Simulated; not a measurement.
**SrFeO3: parallel and opposed starts**

A self-consistent run ends on one state, which hangs on the start. Several orders of SrFeO3 are therefore started and their energies compared.

Main program and level: unnamed code; PBEsol with U = 4.5 eV on Fe d; plane-wave spin-polarised DFT, collinear, default PAW files, self-consistent single point.

**What experiment says.**

“Neutron diffraction study of spin and charge ordering in SrFeO(3-delta)” (2012, arxiv:1207.0921) reports for SrFeO3, cubic perovskite, by single-crystal neutron diffraction (floating-zone crystal annealed at 5 kbar oxygen, 2 K): moment (ordered Fe4+ moment in helical phase I) 2.96 ± 0.012 μB.

### Step 1. Starting point

The structure is cubic, space group Pm-3m (No. 221). The conventional cell has a = 3.829 Å, b = 3.829 Å, c = 3.829 Å, α = 90.00°, β = 90.00°, γ = 90.00°. Nearest to Sr lie 12 O at 2.71 Å. Nearest to Fe lie 6 O at 1.91 Å. O has 2 Fe at 1.91 Å and 4 Sr at 2.71 Å nearest. Farther neighbours and most contacts between anions are not listed.

### Step 2. Start 1: ferro +

The first start has every moment pointing the same way.

The input, input.yaml:

```yaml
crystal:
  lattice:
    - [3.8288137933, 0.0, 0.0]
    - [0.0, 3.8288137933, 0.0]
    - [0.0, 0.0, 3.8288137933]
  atoms:
    - { symbol: Sr, position: [0.0, 0.0, 0.0] }
    - { symbol: Fe, position: [0.5, 0.5, 0.5], spin: 4.0 }
    - { symbol: O, position: [0.0, 0.5, 0.5] }
    - { symbol: O, position: [0.5, 0.0, 0.5] }
    - { symbol: O, position: [0.5, 0.5, 0.0] }
magnetization:
  spin_polarized: true
kpoints:
  mp_grid: { grid: [8, 8, 8] }
hamiltonian:
  xc: pbesol
  hubbard:
    sites: [{ species: Fe, l: d, u_eff: 4.5 }]
    projectors: ortho-atomic
scf:
  occupations: { method: fermi_dirac, width: 0.02 }
checkpoint:
  write: ground.run
  compress: false
  write_wavefunctions: false
  write_every: 100000
```

On the command line:

```sh
$ dft run input.yaml --threads 4 --pin off --max-ram 15360MiB --backend cpu --events-out ev --progress --plain --runs-dir out
```

Then come: start 2: antiferro q=(1/2,1/2,1/2) +−; order 3, typed as antiferro q=(0,1/2,1/2) +−; order 4, typed as antiferro q=(0,0,1/2) +−; ranking; check by the couplings. Settings of the main run: cutoff 420 eV, 8×8×8 k-mesh, Fermi-Dirac occupations, smearing width 0.02 eV, start orbitals atoms, PAW set soft 2.

Q: Predict the largest site moment in that state.

The site moments add up to 3.61 μB, near the cell's 4.00 μB; the rest lies between the atoms. Symmetry leaves 3 kinds of site among the 5 atoms, and equivalent atoms carry values of equal size. Of the runs that finished, the ferromagnetic state from the start «ferro +» lies lowest, with moments up to 3.39 μB, 80 meV a magnetic atom below the next, an antiferromagnetic state.

```
lowest state found                : ferromagnetic (started as ferro +)
largest site moment in that state : 3.39 μB
net moment a cell in that state   : 4 μB
next state                        : antiferromagnetic, 79.7 meV a magnetic atom higher
```

The moments on Fe change by no more than 5 % between the orders, so they keep their size. The couplings rank the orders as the self-consistent runs do; the largest miss is 92.9 meV, on an order at 330 meV.

Calculation against experiment:

```
        quantity  measured  PBEsol with U = 4.5 eV on Fe d
moment (Fe) (μB)      2.96                  3.39 (+14.5 %)
```

Measured values from arxiv:1207.0921 (2012).

How well it matches: The moment is off by +14.5 %. No cell relaxation is part of this session.

Wall times in the study that this comes from, which may hold more runs than are used here (PBEsol+U, spin-polarised, SrFeO3, cutoff 420 eV), all on 4 threads of Arm Neoverse V1, shared host:

| run | atoms | k-mesh | wall time |
| --- | --- | --- | --- |
| SCF | 5 | 8×8×8 | 42 s |
| SCF | 10 | 4×8×8 | 5.6 s |
| SCF | 10 | 8×4×8 | 9.6 s |
| SCF | 10 | 8×8×4 | 8.6 s |
| SCF, exchange couplings and bands, from a saved state | 5 | 8×8×8 | 49 s |

Each time is that of one step. Some steps read the files of earlier runs, which need not all be listed here.

[Logs and program files are shortened in this print: banners, set-up blocks, solver, clock and traceback lines can be left out without a mark of their own.]

[Logs are printed without paths, hosts, clocks, repeated set-up lines and the standing remarks that a program may print on its own settings, such as how far it seeks lower states.]

[Hosts, paths, dates, database ids (printed as entryN), source tags and the programs' standing remarks are cut or masked in the printed files.]

[Where a cell is said to come from a database of computed structures, the database is the Materials Project.]
